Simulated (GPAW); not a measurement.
# Mg2Ge (Fm-3m): G0W0 with GPAW, start to end

Aim: the G0W0 gap of Mg2Ge (Fm-3m) on LDA, step by step.

Program: GPAW 26.7.0. Level of theory: LDA and many-body steps on it, plane waves. Results are calculated unless marked as measured.

The database entry behind the starting cell differs from later determinations by our own check (0.1 to 0.3 % short, probably kX units), so it need not match the best structure at ambient conditions.

### Step 1. Starting point

The structure is cubic, space group Fm-3m (No. 225). Conventional cell: a = 6.378 Å, b = 6.378 Å, c = 6.378 Å, α = 90.00°, β = 90.00°, γ = 90.00°. Nearest to Mg lie 4 Ge at 2.76 Å. Ge has 8 Mg at 2.76 Å nearest. Farther neighbours are not listed.

The cell and positions come from the Crystallography Open Database and are kept as given unless a step says otherwise.

### Step 2. Ground state

This step: GPAW 26.7.0; DFT, LDA, plane waves, PAW.

The ground-state density comes first.

File run.py:

```python
import json
import numpy as np
from gpaw.mpi import world
from ase import Atoms
from gpaw import GPAW, PW, FermiDirac

atoms = Atoms(['Mg', 'Mg', 'Ge'],
    cell=[[0.0000000000, 3.1890000000, 3.1890000000],
      [3.1890000000, 0.0000000000, 3.1890000000],
      [3.1890000000, 3.1890000000, 0.0000000000]],
    scaled_positions=[[0.2500000000, 0.2500000000, 0.2500000000],
      [0.7500000000, 0.7500000000, 0.7500000000],
      [0.0000000000, 0.0000000000, 0.0000000000]],
    pbc=(True, True, True))
calc = GPAW(mode=PW(450),
    xc='LDA',
    kpts={'size': (6, 6, 6), 'gamma': True},
    occupations=FermiDirac(0.001),
    nbands=-7,
    convergence={'density': 1e-6, 'bands': -3},
    maxiter=100,
    txt='gs.txt')
atoms.calc = calc
res = {'energy': atoms.get_potential_energy()}
kpts = calc.get_ibz_k_points()
res['kpts'] = kpts
res['eigenvalues'] = [calc.get_eigenvalues(kpt=k) for k in range(len(kpts))]
res['n_electrons'] = calc.get_number_of_electrons()
calc.write('gs.gpw')

if world.rank == 0:
    with open('result.json', 'w') as f:
        json.dump(res, f, default=lambda x: x.tolist())
```

Started as:

```bash
$ mpirun -n 4 gpaw python run.py
```

Numbers of over 12 decimals in the logs are rounded to 6 here.

The program printed:

```text
__  _  _
 | _ |_)|_||  |
 |__||  | ||/\| - 26.7.0

Input parameters:
  mode=PW(ecut=450.000000),
  convergence={'density': 1e-06, 'bands': -3},
  kpts=MonkhorstPack(size=(6, 6, 6), gamma=True),
  maxiter=100,
  nbands=-7,
  occupations=Occupations(name='fermi-dirac', width=0.001, fixmagmom=False),
  xc=XC(name='LDA')
  [... matrices ...]
Diagonalizing LCAO Hamiltonian
Converting LCAO to pw mode

                      Mg

            Mg

       Ge

Atoms  # Å, Bohr magnetons
|   | symbol |        x |        y |        z |    initial magnetic moments |
| 0 |     Mg | 1.594500 | 1.594500 | 1.594500 | ( 0.0000,  0.0000,  0.0000) |
| 1 |     Mg | 4.783500 | 4.783500 | 4.783500 | ( 0.0000,  0.0000,  0.0000) |
| 2 |     Ge | 0.000000 | 0.000000 | 0.000000 | ( 0.0000,  0.0000,  0.0000) |

Unit cell  # Å
| periodic |        x |        y |        z |  lengths |    angles |
|      yes | 0.000000 | 3.189000 | 3.189000 | 4.509927 | 60.000000 |
|      yes | 3.189000 | 0.000000 | 3.189000 | 4.509927 | 60.000000 |
|      yes | 3.189000 | 3.189000 | 0.000000 | 4.509927 | 60.000000 |

Number of symmetries: 48
Symmetry operations  # r_c * U_cc + t_c -> r_c
|    | kind |            matrix            |
|  0 |  σ   |  1, 0, 0,  1, 0,-1,  1,-1, 0 |
|  1 |  C2  |  1, 0, 0,  1,-1, 0,  1, 0,-1 |
|  2 |  E   |  1, 0, 0,  0, 1, 0,  0, 0, 1 |
|  3 |  σ   |  1, 0, 0,  0, 0, 1,  0, 1, 0 |
|  4 |  C4  |  1, 0,-1,  1, 0, 0,  1,-1, 0 |
|  5 |  S6  |  1, 0,-1,  1,-1, 0,  1, 0, 0 |
|  6 |  σ   |  1, 0,-1,  0, 1,-1,  0, 0,-1 |
|  7 |  C3  |  1, 0,-1,  0, 0,-1,  0, 1,-1 |
|  8 |  S6  |  1,-1, 0,  1, 0, 0,  1, 0,-1 |
|  9 |  C4  |  1,-1, 0,  1, 0,-1,  1, 0, 0 |
| 10 |  C3  |  1,-1, 0,  0,-1, 1,  0,-1, 0 |
| 11 |  σ   |  1,-1, 0,  0,-1, 0,  0,-1, 1 |
| 12 |  σ   |  0, 1, 0,  1, 0, 0,  0, 0, 1 |
| 13 |  C4  |  0, 1, 0,  0, 1,-1, -1, 1, 0 |
| 14 |  C3  |  0, 1, 0,  0, 0, 1,  1, 0, 0 |
| 15 |  S6  |  0, 1, 0, -1, 1, 0,  0, 1,-1 |
| 16 |  C2  |  0, 1,-1,  1, 0,-1,  0, 0,-1 |
| 17 |  σ   |  0, 1,-1,  0, 1, 0, -1, 1, 0 |
| 18 |  S4  |  0, 1,-1,  0, 0,-1,  1, 0,-1 |
| 19 |  C4  |  0, 1,-1, -1, 1, 0,  0, 1, 0 |
| 20 |  C3  |  0, 0, 1,  1, 0, 0,  0, 1, 0 |
| 21 |  σ   |  0, 0, 1,  0, 1, 0,  1, 0, 0 |
| 22 |  S6  |  0, 0, 1,  0,-1, 1, -1, 0, 1 |
| 23 |  C4  |  0, 0, 1, -1, 0, 1,  0,-1, 1 |
| 24 |  S4  |  0, 0,-1,  1, 0,-1,  0, 1,-1 |
| 25 |  C3  |  0, 0,-1,  0, 1,-1,  1, 0,-1 |
| 26 |  C2  |  0, 0,-1,  0,-1, 0, -1, 0, 0 |
| 27 |  S6  |  0, 0,-1, -1, 0, 0,  0,-1, 0 |
| 28 |  S4  |  0,-1, 1,  1,-1, 0,  0,-1, 0 |
| 29 |  C4  |  0,-1, 1,  0, 0, 1, -1, 0, 1 |
| 30 |  C2  |  0,-1, 1,  0,-1, 0,  1,-1, 0 |
| 31 |  σ   |  0,-1, 1, -1, 0, 1,  0, 0, 1 |
| 32 |  C3  |  0,-1, 0,  1,-1, 0,  0,-1, 1 |
| 33 |  S6  |  0,-1, 0,  0, 0,-1, -1, 0, 0 |
| 34 |  S4  |  0,-1, 0,  0,-1, 1,  1,-1, 0 |
| 35 |  C2  |  0,-1, 0, -1, 0, 0,  0, 0,-1 |
| 36 |  C2  | -1, 1, 0,  0, 1, 0,  0, 1,-1 |
| 37 |  S6  | -1, 1, 0,  0, 1,-1,  0, 1, 0 |
| 38 |  S4  | -1, 1, 0, -1, 0, 1, -1, 0, 0 |
| 39 |  C3  | -1, 1, 0, -1, 0, 0, -1, 0, 1 |
| 40 |  S6  | -1, 0, 1,  0, 0, 1,  0,-1, 1 |
| 41 |  C2  | -1, 0, 1,  0,-1, 1,  0, 0, 1 |
| 42 |  C3  | -1, 0, 1, -1, 1, 0, -1, 0, 0 |
| 43 |  S4  | -1, 0, 1, -1, 0, 0, -1, 1, 0 |
| 44 |  C2  | -1, 0, 0,  0, 0,-1,  0,-1, 0 |
| 45 |  i   | -1, 0, 0,  0,-1, 0,  0, 0,-1 |
| 46 |  σ   | -1, 0, 0, -1, 1, 0, -1, 0, 1 |
| 47 |  C2  | -1, 0, 0, -1, 0, 1, -1, 1, 0 |

BZ-sampling:
  Number of BZ points: 216
  Number of IBZ points: 16

  Monkhorst-Pack size: [6, 6, 6]
  Monkhorst-Pack shift: [0.083333, 0.083333, 0.083333]

K-points  # in reciprocal-cell coordinates
|     |                                coordinates |     weight |
|   0 | (  0.00000000,   0.00000000,   0.00000000) | 0.00462963 |
|   1 | (  0.16666667,   0.16666667,   0.00000000) | 0.02777778 |
|   2 | (  0.16666667,   0.16666667,   0.16666667) | 0.03703704 |
|   3 | (  0.33333333,   0.16666667,   0.16666667) | 0.05555556 |
|   4 | (  0.33333333,   0.33333333,  -0.33333333) | 0.05555556 |
|   5 | (  0.33333333,   0.33333333,   0.00000000) | 0.02777778 |
|   6 | (  0.33333333,   0.33333333,   0.16666667) | 0.11111111 |
|   7 | (  0.33333333,   0.33333333,   0.33333333) | 0.03703704 |
|   8 | (  0.50000000,   0.33333333,  -0.33333333) | 0.11111111 |
|   9 | (  0.50000000,   0.33333333,  -0.16666667) | 0.05555556 |
| ... |                                            |            |
|  15 | (  0.50000000,   0.50000000,   0.50000000) | 0.01851852 |

Plane wave coefficients: 1420
Cutoff: 450.000000 eV

Spin-components: 1 (collinear spins)
Bands:           19
Projectors:      15
Spin-degeneracy: 2
Datatype:        complex128

  Storage: CPU
  Wave functions: 6_863_104 bytes (1_715_776 per core)
  Projectors: 7_946_752 bytes (1_986_688 per core)
  [... matrices ...]
Parallelization:
  kpt:    4
  domain: 1
  band:   1

Density:
  Valence electrons: 24.0
  Components: 1
  Grid points: [24 24 24]
  Charge: 0.0  # |e|

Potential:
  Grid points: [24 24 24]

species:
  Mg:
    name:    Magnesium
    Z:       12.0
    valence: 10
    core:    2
    charge:  0.0  # [|e|]
    compensation charges:
      type: gauss
      rc: 0.33  # [Å]
      lmax: 2
    cutoffs:
      filter: 1.86  # [Å]
      core: 0.54  # [Å]
    projectors
    | kind |    occ | energy [eV] | rcut [Å] |
    |   2s |  2.000 |     -79.291 |    1.090 |
    |   3s |  2.000 |      -4.782 |    1.090 |
    |   2p |  6.000 |     -46.725 |    1.085 |
    |   3p |  0.000 |      -1.374 |    1.085 |
    |    d |        |       0.000 |    1.037 |

    Using partial waves for Mg as LCAO basis

  Ge:
    name:    Germanium
    Z:       32.0
    valence: 4
    core:    28
    charge:  0.0  # [|e|]
    compensation charges:
      type: gauss
      rc: 0.32  # [Å]
      lmax: 2
    cutoffs:
      filter: 1.77  # [Å]
      core: 3.42  # [Å]
    projectors
    | kind |    occ | energy [eV] | rcut [Å] |
    |   4s |  2.000 |     -11.940 |    1.005 |
    |   4p |  2.000 |      -4.047 |    1.005 |
    |    s |        |      15.272 |    1.005 |
    |    p |        |      23.164 |    1.005 |
    |    d |        |       0.000 |    1.005 |

    Using partial waves for Ge as LCAO basis

Reference energy: -67872.277748  # eV

eigensolver:
  PPCG
  Converge bands: -3
  niter=2

density mixing:
  MSR1-Mixer
  Pratt-step length: 0.05
  Maximum mixing coefficient: 0.75
  Old densities: 10
  SVD Regularization: 0.005
  Good broyden scale: 1.0
  Trust region scale: 1.0
  Backstep threshold: 4.0
  History deletion threshold: 6.0
  Fourier metric: weight=20.0, sigma=0.015

occupation numbers:
  Fermi-Dirac:
    width: 0.0010  # eV

poisson solver:
  ecut: 3600.000000  # eV

xc functional:
  name: None

Initialization done in: 1.200 s

convergence criteria:
- Maximum integral of absolute [dens]ity change: 1e-06 electrons / valence electron
- Maximum [total energy] change in last 3 cyles: 0.0005 eV / valence electron
- Maximum integral of absolute [eigenst]ate change: 4e-08 eV^2 / valence electron
maximum number of iterations: 100

SCF iterations
|iter     |     time |      energy | eigst |  dens |
|iter:   1|  |  -10.252673 | +0.38 |       |
|iter:   2|  |  -10.172051 | -1.65 | -1.15 |
|iter:   3|  |   -9.824240 | -1.54 | -1.19 |
|iter:   4|  |   -9.822366 | -3.33 | -1.85 |
|iter:   5|  |   -9.822180c| -4.06 | -2.31 |
|iter:   6|  |   -9.822182c| -6.07 | -3.60 |
|iter:   7|  |   -9.822182c| -7.20 | -4.03 |
|iter:   8|  |   -9.822182c| -7.51c| -4.98 |
|iter:   9|  |   -9.822182c| -8.55c| -6.08c|

Converged in 9 steps
SCF loop duration: 2.046 s (0.227 s/step)
Energy contributions relative to reference atoms: (reference = -67872.277748)
  [... matrices ...]
Energy contributions:
  Kinetic:          10.264184
  Coulomb:          -6.088058
  Zero:             -0.150004
  External:          0.000000
  Xc:              -13.848305
  Entropy:          -0.000000
  Spinorbit:         0.000000
  ----------------------------
  Free energy:      -9.822182
  Extrapolated:     -9.822182

dipole moment: (-20.921037, -20.921037, -20.921037)  # |e|*Ang

Fermi level: 4.416
Eigenvalues  # (at kpt = [0.000, 0.000, 0.000])
| band index |      eig [eV] | occ [0-2] |
|          0 |       -71.223 |     2.000 |
|        ... |               |           |
|          4 |       -38.671 |     2.000 |
|          5 |       -38.659 |     2.000 |
|          6 |       -38.659 |     2.000 |
|          7 |       -38.659 |     2.000 |
|          8 |        -5.451 |     2.000 |
|          9 |         4.334 |     2.000 |
|         10 |         4.334 |     2.000 |
|         11 |         4.334 |     2.000 |
|         12 |         5.261 |     0.000 |
|         13 |         7.115 |     0.000 |
|         14 |         7.115 |     0.000 |
|         15 |         7.115 |     0.000 |
|         16 |        10.294 |     0.000 |
|         17 |        11.360 |     0.000 |
|         18 |        11.360 |     0.000 |

Gap: 0.114 eV
Transition (v -> c):
  (s=0, k=0, n=11, [0.00, 0.00, 0.00]) -> (s=0, k=12, n=12, [0.50, 0.50, 0.00])
Direct/indirect transitions are different
Direct gap: 0.927 eV
Transition at: (s=0, k=0, n=11, [0.00, 0.00, 0.00])
# Writing to gs.gpw (mode='')
  [... matrices ...]
```

The job ended after 4.8 s (4 MPI ranks of Arm Neoverse V1, shared host; peak memory 0.74 GiB).

This step gave:

* total energy: -9.822 eV
* gap: 0.1141 eV
* k of the valence top: 0, 0, 0
* k of the conduction bottom: 0.5, 0.5, 0
* least direct gap: 0.9275 eV

The gap is indirect, with the least direct gap 0.81 eV higher.

### Step 3. Empty states on the mesh, 4×4×4 mesh, 308 bands

The sums over transitions need many empty states on a uniform mesh; this step solves for them.

File run.py:

```python
import json
import numpy as np
from gpaw.mpi import world
from gpaw import GPAW

calc = GPAW('gs.gpw').fixed_density(kpts={'size': (4, 4, 4), 'gamma': True},
    parallel={'domain': 1, 'band': 1},
    txt='nscf.txt')
calc.diagonalize_full_hamiltonian(nbands=308)
calc.write('full.gpw', mode='all')
res = {}
kpts = calc.get_ibz_k_points()
res['kpts'] = kpts
res['eigenvalues'] = [calc.get_eigenvalues(kpt=k) for k in range(len(kpts))]
res['n_electrons'] = calc.get_number_of_electrons()

if world.rank == 0:
    with open('result.json', 'w') as f:
        json.dump(res, f, default=lambda x: x.tolist())
```

Started as:

```bash
$ mpirun -n 4 gpaw python run.py
```

The program printed:

```text
Diagonalizing LCAO Hamiltonian
Converting LCAO to pw mode
convergence criteria:
- Maximum integral of absolute [eigenst]ate change: 4e-08 eV^2 / valence electron
maximum number of iterations: 100

SCF iterations
|iter     |     time |      energy | eigst |  dens |
|iter:   1|  |             | +0.42 |       |
|iter:   2|  |             | -1.84 |       |
|iter:   3|  |             | -3.34 |       |
|iter:   4|  |             | -5.00 |       |
|iter:   5|  |             | -6.32 |       |
|iter:   6|  |             | -7.69c|       |
SCF steps: 6
  __  _  _
 | _ |_)|_||  |
 |__||  | ||/\| - 26.7.0

Input parameters:
  mode=PW(ecut=450.000000),
  convergence={'density': 1e-06, 'bands': -3},
  gpts=array([24, 24, 24]),
  kpts=MonkhorstPack(size=(4, 4, 4), gamma=True),
  maxiter=100,
  nbands=19,
  occupations=Occupations(name='fermi-dirac', width=0.001, fixmagmom=False),
  parallel={'domain': 1, 'band': 1},
  xc=XC(name='LDA')
Matrix size: 1411x1411
# Writing to full.gpw (mode='all')
  [... matrices ...]

timing:  # [seconds]
  Total: 6.643  # ━━━━━━━━━━━━━━━━━━━━━━━━━━━━━━━━━━━━━━━━━━━━━━━━━━━━━━━━━━━
```

Run time: 10 s. Hardware: 4 MPI ranks; peak memory 1.4 GiB; 41 s of CPU time.

Numbers from this step:

| Property | Result |
| --- | --- |
| gap | 0.1141 eV |
| k of the valence top | 0, 0, 0 |
| k of the conduction bottom | 0.5, 0.5, 0 |
| least direct gap | 0.9275 eV |
| k points computed | 8 |
| lowest point of the top converged band, above the valence top | 148.1755 eV |

On this mesh the gap is 0.114 eV.

### Step 4. Screening and self-energy, 4×4×4 mesh, 138 bands, screening to 96 eV

G0W0 replaces the xc potential by the self-energy, built once from these orbitals. Only a window of levels is corrected, while the sums run over the empty bands that the input names.

This step: G0W0 on LDA, plane waves, PAW.

File run.py:

```python
import json
import numpy as np
from gpaw.mpi import world
from gpaw.response.g0w0 import G0W0

gw = G0W0('full.gpw',
    filename='gw',
    kpts=[0, 5],
    bands=(10, 14),
    ecut=96,
    nbands=138,
    integrate_gamma='WS',
    ppa=True)
gw.calculate()
res = {mode: {k: v for k, v in r.items() if k != 'sigma_eskwn'}
       for mode, r in gw.all_results.items()}

if world.rank == 0:
    with open('result.json', 'w') as f:
        json.dump(res, f, default=lambda x: x.tolist())
```

Started as:

```bash
$ mpirun -n 4 gpaw python run.py
```

The program printed:

```text
Using integrator: PointIntegrator
FrequencyGridDescriptor(from 0.000+0.000j to 0.000+27.211j eV, 2 points)
Nonperiodic BCs:  [False False False]
Using integrator: PointIntegrator
FrequencyGridDescriptor(from 0.000+0.000j to 0.000+27.211j eV, 2 points)
Nonperiodic BCs:  [False False False]
  ___  _ _ _
 |   || | | |
 | | || | | |
 |__ ||_____|
 |___|

BZ k-points: Symmetries present (total): 48

  [... matrices ...]
64 k-points: 4 x 4 x 4 Monkhorst-Pack grid + [1/8,1/8,1/8]
8 k-points in the irreducible part of the Brillouin zone
       k-points in crystal coordinates                weights
   0:     0.00000000    0.00000000    0.00000000          1/64
   1:     0.25000000    0.25000000    0.00000000          6/64
   2:     0.25000000    0.25000000    0.25000000          8/64
   3:     0.50000000    0.25000000   -0.25000000          6/64
   4:     0.50000000    0.25000000    0.25000000         12/64
   5:     0.50000000    0.50000000    0.00000000          3/64
   6:     0.50000000    0.50000000    0.25000000         24/64
   7:     0.50000000    0.50000000    0.50000000          4/64

Distributing spins, k-points and bands (1 x 2 x 4) over 4 processes
Number of blocks: 1

Quasi particle states:
k-points (IBZ indices): [0, 5]
Band range: (10, 14)
  [... matrices ...]
Computational parameters:
Plane wave cut-off: 96 eV
Number of bands: 138
Coulomb cutoff: None
Broadening: 0.1 eV

fxc modes: GW
Kernel: RPA
Using Godby-Needs plasmon-pole approximation:
  Fitting energy: i*E0, E0 = 1.000 Hartree
Summing all q:

Calculating screened Coulomb potential
No Coulomb truncation
FrequencyGridDescriptor(from 0.000+0.000j to 0.000+27.211j eV, 2 points)
Removing empty qpoint cache files...

Calculating chi0 body with:
    Ground state adapter containing:
    Number of spins: 1
    Number of kpoints: 64
    Number of irreducible kpoints: 8
    Number of completely occupied states: 12
    Number of partially occupied states: 12
    Occupied states memory: 2.53125 M / cpu

    Linear response parametrization:
    q_c: [0.0, 0.0, 0.0]
    Number of frequency points: 2
    Planewave cutoff: 96.0
    Number of bands: 138
    Number of planewaves: 137
    Broadening (eta): 1e-06
    comm.size: 4
    kncomm.size: 4
    blockcomm.size: 1

    Memory estimate of potentially large arrays:
        chi0_wGG: 0.572784 M / cpu
Integrating chi0 body.

Symmetries of q_c:
    Direct symmetries (Uq -> q): 48
    Indirect symmetries (TUq -> q): 0
In total 48 allowed symmetries.

  [... matrices ...]
8 groups of equivalent kpoints. 87.5% reduction.

Integral kind: response function
Integrating chi0 head and wings.

Symmetries of q_c:
    Direct symmetries (Uq -> q): 48
    Indirect symmetries (TUq -> q): 0
In total 48 allowed symmetries.

  [... matrices ...]
8 groups of equivalent kpoints. 87.5% reduction.

Integral kind: response function wings

Calculating chi0 body with:
    Ground state adapter containing:
    Number of spins: 1
    Number of kpoints: 64
    Number of irreducible kpoints: 8
    Number of completely occupied states: 12
    Number of partially occupied states: 12
    Occupied states memory: 2.53125 M / cpu

    Linear response parametrization:
[... the further q-points ...]

Results:
f:      Occupation numbers
eps:     KS-eigenvalues [eV]
vxc:     KS vxc [eV]
exx:     Exact exchange [eV]
sigma:   Self-energies [eV]
dsigma:  Self-energy derivatives
Z:       Renormalization factors
qp:      QP-energies [eV]

k-point 0 (0): (0.000, 0.000, 0.000)                GW
band       f     eps     vxc     exx   sigma  dsigma       Z      qp
                                                                   GW
  10   1.000   4.334 -12.118 -13.069   0.691  -0.297   0.771   4.133
  11   1.000   4.334 -12.118 -13.069   0.690  -0.297   0.771   4.133
  12   0.000   5.261 -12.528  -8.254  -3.534  -0.284   0.779   5.838
  13   0.000   7.115 -10.413  -6.189  -4.001  -0.295   0.772   7.287

k-point 1 (5): (0.500, 0.500, 0.000)                GW
band       f     eps     vxc     exx   sigma  dsigma       Z      qp
                                                                   GW
  10   1.000   2.319 -11.236 -13.103   1.407  -0.324   0.755   1.972
  11   1.000   2.319 -11.236 -13.103   1.407  -0.324   0.755   1.972
  12   0.000   4.448  -8.559  -5.051  -3.446  -0.276   0.784   4.496
  13   0.000   4.790 -10.361  -6.619  -3.484  -0.288   0.776   4.990
```

Run time: 37 s. Hardware: 4 MPI ranks; peak memory 1.2 GiB; 2.5 min of CPU time.

Numbers from this step:

- G0W0 gap on the points computed: 0.3632 eV
- least direct G0W0 gap on the computed points: 1.706 eV
- Z at the valence top: 0.7710
- Z at the conduction bottom: 0.7835
- starting gap on the mesh: 0.1141 eV
- k of the valence top: 0, 0, 0
- k of the conduction bottom: 0.5, 0.5, 0

The gap on the mesh goes from 0.11 eV to 0.36 eV, a correction of +0.25 eV.

Limits: finite bands, cutoff and mesh; no spin-orbit coupling; coarse k mesh. v1 is the top filled band, c1 the lowest empty one. Levels before and after the correction, in eV, zero at the valence-band top of each column:

|  | conduction bottom | valence top |
| --- | --- | --- |
| Kohn-Sham | 0.11 | 0.00 |
| G0W0 | 0.36 | 0.00 |

|  | level | energy (eV) |
| --- | --- | --- |
| Kohn-Sham | Γ v2-v1 | 0.000 |
| Kohn-Sham | Γ c1 | 0.927 |
| Kohn-Sham | Γ c2 | 2.781 |
| Kohn-Sham | (0.5 0.5 0) v2-v1 | -2.015 |
| Kohn-Sham | (0.5 0.5 0) c1 | 0.114 |
| Kohn-Sham | (0.5 0.5 0) c2 | 0.456 |
| G0W0 | Γ v2-v1 | 0.000 |
| G0W0 | Γ c1 | 1.706 |
| G0W0 | Γ c2 | 3.154 |
| G0W0 | (0.5 0.5 0) v2-v1 | -2.161 |
| G0W0 | (0.5 0.5 0) c1 | 0.363 |
| G0W0 | (0.5 0.5 0) c2 | 0.858 |

### Step 5. Where the time went

Times are wall times on 4 MPI ranks of Arm Neoverse V1, shared host, good to a factor of about two.

| step | time | share | memory (GiB) |
| --- | --- | --- | --- |
| ground state | 4.8 s | 9 % | 0.74 |
| empty states on the mesh | 10 s | 20 % | 1.4 |
| screening and self-energy | 37 s | 71 % | 1.2 |

### Step 6. Outcome

```yaml
lda_gap: 0.11 eV, indirect
g0w0_gap_on_the_mesh: 0.36 eV
gw_settings: 4×4×4 mesh, 138 bands, screening to 96 eV, Godby-Needs plasmon pole
known_limits: not at the basis limit; no spin-orbit coupling; coarse k mesh
```

G0W0 moves the gap on the mesh from 0.11 eV to 0.36 eV (+0.25 eV), with Z of 0.77 and 0.78 at the edges. Only 2 of the mesh's irreducible points were corrected, so a valley elsewhere could overtake. The dearest step here is «screening and self-energy». Bands and cutoff are finite, so the gap is not at the basis limit. The miss can reach some tenths of an eV and take either sign; the mesh is an error of its own. These stock PAW sets were not made for GW; the filled d or f shell of Ge lies in the frozen core, which bears on start and correction. In the G0W0 run levels were corrected at 2 k points alone, so a gap called «on the mesh» is the least over those, and an edge elsewhere would be missed. The 4×4×4 mesh is coarse for this cell, which bears on the long-range parts of exchange and screening. The many-body steps are scalar-relativistic: spin-orbit coupling is not in them.

[Paths, hosts, dates, memory and timing lines, banners, echoed tables and standing remarks are left out of the program output.]

[Logs are printed without paths, hosts, clocks, repeated set-up lines and the standing remarks that a program may print on its own settings, such as how far it seeks lower states.]

[Runs of the session that timed out or met a known fault of the program may be left out.]

[Hosts, paths, dates, database ids (printed as entryN), source tags and the programs' standing remarks are cut or masked in the printed files.]
